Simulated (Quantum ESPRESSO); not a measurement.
**Mn2Sb: parallel and opposed starts**

Does Mn2Sb prefer parallel or opposed moments, or none?

Method: PBE; plane waves with GBRV 1.5 PBE potentials, no spin-orbit coupling, in Quantum ESPRESSO 7.5.

### 1. The structure

The structure is tetragonal, space group P4/nmm (No. 129). The conventional cell has a = 4.078 Å, b = 4.078 Å, c = 6.557 Å, α = 90.00°, β = 90.00°, γ = 90.00°. Nearest to Mn lie 4 Sb at 2.74 Å and 8 Mn at 2.79 to 2.88 Å. Nearest to Mn lie 4 Mn at 2.79 Å and 5 Sb at 2.83 to 2.88 Å. Sb has 9 Mn at 2.74 to 2.88 Å nearest. Farther neighbours are not listed.

The cell comes from the Crystallography Open Database.

### 2. Run 1, typed as ferro ++++

The signs are those of the starting moments on the seeded atoms, the atoms that are given a moment.

The input, pw.in:

```
&CONTROL
  calculation = 'scf'
  prefix = 'pwscf'
  outdir = './tmp'
  pseudo_dir = './pseudo'
  disk_io = 'nowf'
/
&SYSTEM
  ibrav = 0
  celldm(1) = 8
  nat = 6
  ntyp = 2
  ecutwfc = 40
  ecutrho = 280
  nbnd = 64
  occupations = 'smearing'
  smearing = 'fd'
  degauss = 0.00367493
  nspin = 2
  starting_magnetization(1) = 0.2333
  starting_magnetization(2) = 0
/
&ELECTRONS
  conv_thr = 1.2d-08
  electron_maxstep = 150
  mixing_beta = 0.3
/
ATOMIC_SPECIES
Mn     54.9380 mn_pbe_v1.5.uspp.F.UPF
Sb    121.7600 sb_pbe_v1.4.uspp.F.UPF
CELL_PARAMETERS alat
   0.9632878920280    0.0000000000000    0.0000000000000
   0.0000000000000    0.9632878920280    0.0000000000000
   0.0000000000000    0.0000000000000    1.5488667748964
ATOMIC_POSITIONS crystal
Mn      0.0000000000    0.0000000000    0.0000000000
Mn      0.5000000000    0.5000000000    0.0000000000
Mn      0.5000000000    0.0000000000    0.2897000000
Mn      0.0000000000    0.5000000000    0.7103000000
Sb      0.5000000000    0.0000000000    0.7207000000
Sb      0.0000000000    0.5000000000    0.2793000000
K_POINTS automatic
8 8 8 0 0 0
```

Launch:

```bash
$ OMP_NUM_THREADS=1 mpirun -n 4 pw.x -nk 4 -in pw.in > pw.out
```

The log of the run:

```text
Program PWSCF v.7.5 starts

     Message from routine setup:
     using ibrav=0 with symmetry is DISCOURAGED, use correct ibrav instead

     K-points division:     npool     =       4
     Subspace diagonalization in iterative solution of the eigenvalue problem:

     G-vector sticks info
     --------------------
     sticks:   dense  smooth     PW     G-vecs:    dense   smooth      PW
     Sum        1321     749    225                58185    25189    4195

     Using Slab Decomposition

     bravais-lattice index     =            0
     lattice parameter (alat)  =       8.0000  a.u.
     unit-cell volume          =     735.8617 (a.u.)^3
     number of atoms/cell      =            6
     number of atomic types    =            2
     number of electrons       =        90.00
     number of Kohn-Sham states=           64
     kinetic-energy cutoff     =      40.0000  Ry
     charge density cutoff     =     280.0000  Ry
     scf convergence threshold =      1.2E-08
     mixing beta               =       0.3000
     number of iterations used =            8  plain     mixing
     Exchange-correlation=  SLA  PW   PBX  PBC
                           (   1   4   3   4   0   0   0)

     celldm(1)=   8.000000  celldm(2)=   0.000000  celldm(3)=   0.000000
     celldm(4)=   0.000000  celldm(5)=   0.000000  celldm(6)=   0.000000

     crystal axes: (cart. coord. in units of alat)
               a(1) = (   0.963288   0.000000   0.000000 )
               a(2) = (   0.000000   0.963288   0.000000 )
               a(3) = (   0.000000   0.000000   1.548867 )

     reciprocal axes: (cart. coord. in units 2 pi/alat)
               b(1) = (  1.038111  0.000000  0.000000 )
               b(2) = (  0.000000  1.038111  0.000000 )
               b(3) = (  0.000000  0.000000  0.645633 )

     PseudoPot. # 1 for Mn read from file:
     mn_pbe_v1.5.uspp.F.UPF
     Pseudo is Ultrasoft + core correction, Zval = 15.0
     Generated by new atomic code, or converted to UPF format
     Using radial grid of  859 points,  6 beta functions with:
                l(1) =   0
                l(2) =   0
                l(3) =   1
                l(4) =   1
                l(5) =   2
                l(6) =   2
     Q(r) pseudized with  8 coefficients,  rinner =    0.950   0.950   0.950
                                                       0.950   0.950

     PseudoPot. # 2 for Sb read from file:
     sb_pbe_v1.4.uspp.F.UPF
     Pseudo is Ultrasoft + core correction, Zval = 15.0
     Generated by new atomic code, or converted to UPF format
     Using radial grid of  891 points,  6 beta functions with:
                l(1) =   0
                l(2) =   0
                l(3) =   1
                l(4) =   1
                l(5) =   2
                l(6) =   2
     Q(r) pseudized with  8 coefficients,  rinner =    1.350   1.350   1.350
                                                       1.350   1.350

     atomic species   valence    mass     pseudopotential
     Mn               15.00    54.93800     Mn( 1.00)
     Sb               15.00   121.76000     Sb( 1.00)

     Starting magnetic structure
     atomic species   magnetization
     Mn              0.233
     Sb              0.000

     16 Sym. Ops., with inversion, found ( 8 have fractional translation)

   Cartesian axes

     site n.     atom                  positions (alat units)
         1        Mn     tau(   1) = (   0.0000000   0.0000000   0.0000000  )
         2        Mn     tau(   2) = (   0.4816439   0.4816439   0.0000000  )
         3        Mn     tau(   3) = (   0.4816439   0.0000000   0.4487067  )
         4        Mn     tau(   4) = (   0.0000000   0.4816439   1.1001601  )
         5        Sb     tau(   5) = (   0.4816439   0.0000000   1.1162683  )
         6        Sb     tau(   6) = (   0.0000000   0.4816439   0.4325985  )

     number of k points=    75  Fermi-Dirac smearing, width (Ry)=  0.0037
                       cart. coord. in units 2pi/alat
        k(    1) = (   0.0000000   0.0000000   0.0000000), wk =   0.0019531
        k(    2) = (   0.0000000   0.0000000   0.0807042), wk =   0.0039062
        k(    3) = (   0.0000000   0.0000000   0.1614083), wk =   0.0039062
        k(    4) = (   0.0000000   0.0000000   0.2421125), wk =   0.0039062
        k(    5) = (   0.0000000   0.0000000  -0.3228167), wk =   0.0019531
        [... 70 further k-points ...]

     Dense  grid:    58185 G-vectors     FFT dimensions: (  48,  48,  72)

     Smooth grid:    25189 G-vectors     FFT dimensions: (  32,  32,  50)

     Check: negative core charge=   -0.000042
     Generating pointlists ...
     new r_m :   0.2671 (alat units)  2.1364 (a.u.) for type    1
     new r_m :   0.2671 (alat units)  2.1364 (a.u.) for type    2

     Initial potential from superposition of free atoms

     starting charge      85.9996, renormalised to      90.0000
     Starting wfcs are   70 randomized atomic wfcs

     Self-consistent Calculation

     iteration #  1     ecut=    40.00 Ry     beta= 0.30
     Davidson diagonalization with overlap
     ethr =  1.00E-02,  avg # of iterations =  4.3

     total energy              =   -1210.95331894 Ry
     estimated scf accuracy    <      14.31673329 Ry

     total magnetization       =     8.53 Bohr mag/cell
     absolute magnetization    =     8.81 Bohr mag/cell

     iteration #  2     ecut=    40.00 Ry     beta= 0.30
     Davidson diagonalization with overlap
     ethr =  1.00E-02,  avg # of iterations =  2.8

     total energy              =   -1210.55392065 Ry
     estimated scf accuracy    <      34.97680453 Ry

     total magnetization       =     8.36 Bohr mag/cell
     absolute magnetization    =     8.46 Bohr mag/cell

     iteration #  3     ecut=    40.00 Ry     beta= 0.30
     Davidson diagonalization with overlap
     ethr =  1.00E-02,  avg # of iterations =  2.0

     total energy              =   -1212.73418689 Ry
     estimated scf accuracy    <      45.46342742 Ry

     total magnetization       =     2.95 Bohr mag/cell
     absolute magnetization    =     3.10 Bohr mag/cell

     [... further iterations left out ...]

     iteration # 15     ecut=    40.00 Ry     beta= 0.30
     Davidson diagonalization with overlap
     ethr =  2.17E-08,  avg # of iterations =  2.6

     negative rho (up, down):  0.000E+00 2.386E-04

     total energy              =   -1214.67662219 Ry
     estimated scf accuracy    <       0.00000065 Ry

     total magnetization       =    13.11 Bohr mag/cell
     absolute magnetization    =    13.86 Bohr mag/cell

     iteration # 16     ecut=    40.00 Ry     beta= 0.30
     Davidson diagonalization with overlap
     ethr =  7.19E-10,  avg # of iterations =  3.0

     negative rho (up, down):  0.000E+00 2.385E-04

     total energy              =   -1214.67662429 Ry
     estimated scf accuracy    <       0.00000042 Ry

     total magnetization       =    13.12 Bohr mag/cell
     absolute magnetization    =    13.87 Bohr mag/cell

     iteration # 17     ecut=    40.00 Ry     beta= 0.30
     Davidson diagonalization with overlap
     ethr =  4.67E-10,  avg # of iterations =  2.1

     negative rho (up, down):  0.000E+00 2.380E-04

     total energy              =   -1214.67662450 Ry
     estimated scf accuracy    <       0.00000009 Ry

     total magnetization       =    13.12 Bohr mag/cell
     absolute magnetization    =    13.86 Bohr mag/cell

     iteration # 18     ecut=    40.00 Ry     beta= 0.30
     Davidson diagonalization with overlap
     ethr =  9.48E-11,  avg # of iterations =  2.3

     negative rho (up, down):  0.000E+00 2.377E-04

     Magnetic moment per site  (integrated on atomic sphere of radius R)
     atom   1 (R=0.267)  charge= 13.7429  magn=  2.8754
     atom   2 (R=0.267)  charge= 13.7429  magn=  2.8754
     atom   3 (R=0.267)  charge= 13.5853  magn=  3.6388
     atom   4 (R=0.267)  charge= 13.5853  magn=  3.6388
     atom   5 (R=0.267)  charge= 12.3680  magn= -0.0940
     atom   6 (R=0.267)  charge= 12.3680  magn= -0.0940

     End of self-consistent calculation

     Number of k-points >= 100: set verbosity='high' to print the bands.

     the Fermi energy is    13.7967 ev

!    total energy              =   -1214.67662460 Ry
     estimated scf accuracy    <          9.6E-09 Ry
     smearing contrib. (-TS)   =      -0.00388539 Ry
     internal energy E=F+TS    =   -1214.67273921 Ry

     The total energy is F=E-TS. E is the sum of the following terms:
     one-electron contribution =    -622.95047211 Ry
     hartree contribution      =     356.99849979 Ry
     xc contribution           =    -194.88996328 Ry
     ewald contribution        =    -753.83080361 Ry

     total magnetization       =    13.12 Bohr mag/cell
     absolute magnetization    =    13.87 Bohr mag/cell

     convergence has been achieved in  18 iterations

=------------------------------------------------------------------------------=
   JOB DONE.
=------------------------------------------------------------------------------=
```

Wall time 3.7 min (4 MPI ranks of Arm Neoverse V1, shared host); peak memory 0.97 GiB.

Spin moment in the atom's sphere by atom:

| atom | spin moment in the atom's sphere (μB) |
| --- | --- |
| Mn1 | 2.88 |
| Mn2 | 2.88 |
| Mn3 | 3.64 |
| Mn4 | 3.64 |
| Sb5 | -0.09 |
| Sb6 | -0.09 |

Read from the output:

```
smearing term TS       : 0.05286 eV
magnetization          : 13.12 μB
absolute magnetization : 13.87 μB
final state            : ferromagnetic
```

### 3. Run 2, typed as antiferro ++−−

The input, pw.in:

```
&CONTROL
  calculation = 'scf'
  prefix = 'pwscf'
  outdir = './tmp'
  pseudo_dir = './pseudo'
  disk_io = 'nowf'
/
&SYSTEM
  ibrav = 0
  celldm(1) = 8
  nat = 6
  ntyp = 3
  ecutwfc = 40
  ecutrho = 280
  nbnd = 57
  occupations = 'smearing'
  smearing = 'fd'
  degauss = 0.00367493
  nspin = 2
  starting_magnetization(1) = 0.2333
  starting_magnetization(2) = -0.2333
  starting_magnetization(3) = 0
/
&ELECTRONS
  conv_thr = 1.2d-08
  electron_maxstep = 150
  mixing_beta = 0.3
/
ATOMIC_SPECIES
Mn1    54.9380 mn_pbe_v1.5.uspp.F.UPF
Mn2    54.9380 mn_pbe_v1.5.uspp.F.UPF
Sb    121.7600 sb_pbe_v1.4.uspp.F.UPF
CELL_PARAMETERS alat
   0.9632878920280    0.0000000000000    0.0000000000000
   0.0000000000000    0.9632878920280    0.0000000000000
   0.0000000000000    0.0000000000000    1.5488667748964
ATOMIC_POSITIONS crystal
Mn1     0.0000000000    0.0000000000    0.0000000000
Mn1     0.5000000000    0.5000000000    0.0000000000
Mn2     0.5000000000    0.0000000000    0.2897000000
Mn2     0.0000000000    0.5000000000    0.7103000000
Sb      0.5000000000    0.0000000000    0.7207000000
Sb      0.0000000000    0.5000000000    0.2793000000
K_POINTS automatic
8 8 8 0 0 0
```

The log of the run:

```text
[banner, memory and clock lines left out]
Program PWSCF v.7.5 starts

     Message from routine setup:
     using ibrav=0 with symmetry is DISCOURAGED, use correct ibrav instead

     bravais-lattice index     =            0
     lattice parameter (alat)  =       8.0000  a.u.
     unit-cell volume          =     735.8617 (a.u.)^3
     number of atoms/cell      =            6
     number of atomic types    =            3
     number of electrons       =        90.00
     number of Kohn-Sham states=           57
     kinetic-energy cutoff     =      40.0000  Ry
     charge density cutoff     =     280.0000  Ry
     scf convergence threshold =      1.2E-08
     mixing beta               =       0.3000
     number of iterations used =            8  plain     mixing
     Exchange-correlation=  SLA  PW   PBX  PBC
                           (   1   4   3   4   0   0   0)

     celldm(1)=   8.000000  celldm(2)=   0.000000  celldm(3)=   0.000000
     celldm(4)=   0.000000  celldm(5)=   0.000000  celldm(6)=   0.000000

     crystal axes: (cart. coord. in units of alat)
               a(1) = (   0.963288   0.000000   0.000000 )
               a(2) = (   0.000000   0.963288   0.000000 )
               a(3) = (   0.000000   0.000000   1.548867 )

     reciprocal axes: (cart. coord. in units 2 pi/alat)
               b(1) = (  1.038111  0.000000  0.000000 )
               b(2) = (  0.000000  1.038111  0.000000 )
               b(3) = (  0.000000  0.000000  0.645633 )

     PseudoPot. # 1 for Mn read from file:
     mn_pbe_v1.5.uspp.F.UPF
     Pseudo is Ultrasoft + core correction, Zval = 15.0

     PseudoPot. # 2 for Mn read from file:
     mn_pbe_v1.5.uspp.F.UPF
     Pseudo is Ultrasoft + core correction, Zval = 15.0

     PseudoPot. # 3 for Sb read from file:
     sb_pbe_v1.4.uspp.F.UPF
     Pseudo is Ultrasoft + core correction, Zval = 15.0

     atomic species   valence    mass     pseudopotential
     Mn1              15.00    54.93800     Mn( 1.00)
     Mn2              15.00    54.93800     Mn( 1.00)
     Sb               15.00   121.76000     Sb( 1.00)

     Starting magnetic structure
     atomic species   magnetization
     Mn1             0.233
     Mn2            -0.233
     Sb              0.000

     16 Sym. Ops., with inversion, found ( 8 have fractional translation)

   Cartesian axes

     site n.     atom                  positions (alat units)
         1        Mn1    tau(   1) = (   0.0000000   0.0000000   0.0000000  )
         2        Mn1    tau(   2) = (   0.4816439   0.4816439   0.0000000  )
         3        Mn2    tau(   3) = (   0.4816439   0.0000000   0.4487067  )
         4        Mn2    tau(   4) = (   0.0000000   0.4816439   1.1001601  )
         5        Sb     tau(   5) = (   0.4816439   0.0000000   1.1162683  )
         6        Sb     tau(   6) = (   0.0000000   0.4816439   0.4325985  )

     number of k points=    75  Fermi-Dirac smearing, width (Ry)=  0.0037
                       cart. coord. in units 2pi/alat
        k(    1) = (   0.0000000   0.0000000   0.0000000), wk =   0.0019531
        k(    2) = (   0.0000000   0.0000000   0.0807042), wk =   0.0039062
        k(    3) = (   0.0000000   0.0000000   0.1614083), wk =   0.0039062
        k(    4) = (   0.0000000   0.0000000   0.2421125), wk =   0.0039062
        k(    5) = (   0.0000000   0.0000000  -0.3228167), wk =   0.0019531
        [... 70 further k-points ...]

     Dense  grid:    58185 G-vectors     FFT dimensions: (  48,  48,  72)

     Smooth grid:    25189 G-vectors     FFT dimensions: (  32,  32,  50)

     Check: negative core charge=   -0.000042
     Generating pointlists ...
     new r_m :   0.2671 (alat units)  2.1364 (a.u.) for type    1
     new r_m :   0.2715 (alat units)  2.1723 (a.u.) for type    2
     new r_m :   0.2671 (alat units)  2.1364 (a.u.) for type    3

     Initial potential from superposition of free atoms

     starting charge      85.9996, renormalised to      90.0000
     Starting wfcs are   70 randomized atomic wfcs

     Self-consistent Calculation

     iteration #  1     ecut=    40.00 Ry     beta= 0.30
     Davidson diagonalization with overlap
     ethr =  1.00E-02,  avg # of iterations =  3.3

     total energy              =   -1211.28670258 Ry
     estimated scf accuracy    <      13.62011574 Ry

     total magnetization       =    -1.64 Bohr mag/cell
     absolute magnetization    =    10.19 Bohr mag/cell

     iteration #  2     ecut=    40.00 Ry     beta= 0.30
     Davidson diagonalization with overlap
     ethr =  1.00E-02,  avg # of iterations =  3.7

     total energy              =   -1210.58090066 Ry
     estimated scf accuracy    <      32.94150764 Ry

     total magnetization       =    -6.77 Bohr mag/cell
     absolute magnetization    =     8.46 Bohr mag/cell

     [... further iterations left out ...]

     iteration # 17     ecut=    40.00 Ry     beta= 0.30
     Davidson diagonalization with overlap
     ethr =  1.17E-10,  avg # of iterations =  4.2

     negative rho (up, down):  3.124E-04 0.000E+00

     total energy              =   -1214.70829598 Ry
     estimated scf accuracy    <       0.00000012 Ry

     total magnetization       =    -2.09 Bohr mag/cell
     absolute magnetization    =    14.04 Bohr mag/cell

     iteration # 18     ecut=    40.00 Ry     beta= 0.30
     Davidson diagonalization with overlap
     ethr =  1.17E-10,  avg # of iterations =  3.2

     negative rho (up, down):  3.126E-04 0.000E+00

     Magnetic moment per site  (integrated on atomic sphere of radius R)
     atom   1 (R=0.267)  charge= 13.7390  magn=  2.8360
     atom   2 (R=0.267)  charge= 13.7390  magn=  2.8360
     atom   3 (R=0.272)  charge= 13.6375  magn= -3.7767
     atom   4 (R=0.272)  charge= 13.6375  magn= -3.7767
     atom   5 (R=0.267)  charge= 12.3891  magn= -0.0153
     atom   6 (R=0.267)  charge= 12.3891  magn= -0.0153

     End of self-consistent calculation

     Number of k-points >= 100: set verbosity='high' to print the bands.

     the Fermi energy is    13.8155 ev

!    total energy              =   -1214.70829605 Ry
     estimated scf accuracy    <          4.6E-09 Ry
     smearing contrib. (-TS)   =      -0.00230760 Ry
     internal energy E=F+TS    =   -1214.70598845 Ry

     The total energy is F=E-TS. E is the sum of the following terms:
     one-electron contribution =    -622.52666397 Ry
     hartree contribution      =     356.51386674 Ry
     xc contribution           =    -194.86238761 Ry
     ewald contribution        =    -753.83080361 Ry

     total magnetization       =    -2.09 Bohr mag/cell
     absolute magnetization    =    14.04 Bohr mag/cell

     convergence has been achieved in  18 iterations
```

Run time: 3.5 min. Hardware: 4 MPI ranks; peak memory 0.92 GiB.

Spin moment in the atom's sphere by atom:

| atom | spin moment in the atom's sphere (μB) |
| --- | --- |
| Mn1 | 2.84 |
| Mn2 | 2.84 |
| Mn3 | -3.78 |
| Mn4 | -3.78 |
| Sb5 | -0.02 |
| Sb6 | -0.02 |

Read from the output:

* smearing term TS: 0.03140 eV
* magnetization: -2.095 μB
* absolute magnetization: 14.04 μB
* final state: ferrimagnetic

[end of part 1 of 2]

[Logs and program files are shortened in this print: banners, set-up blocks, solver, clock and traceback lines can be left out without a mark of their own.]

[Logs are printed without paths, hosts, clocks, repeated set-up lines and the standing remarks that a program may print on its own settings, such as how far it seeks lower states.]

[Hosts, paths, dates, database ids (printed as entryN), source tags and the programs' standing remarks are cut or masked in the printed files.]

[Where a cell is said to come from a database of computed structures, the database is the Materials Project.]
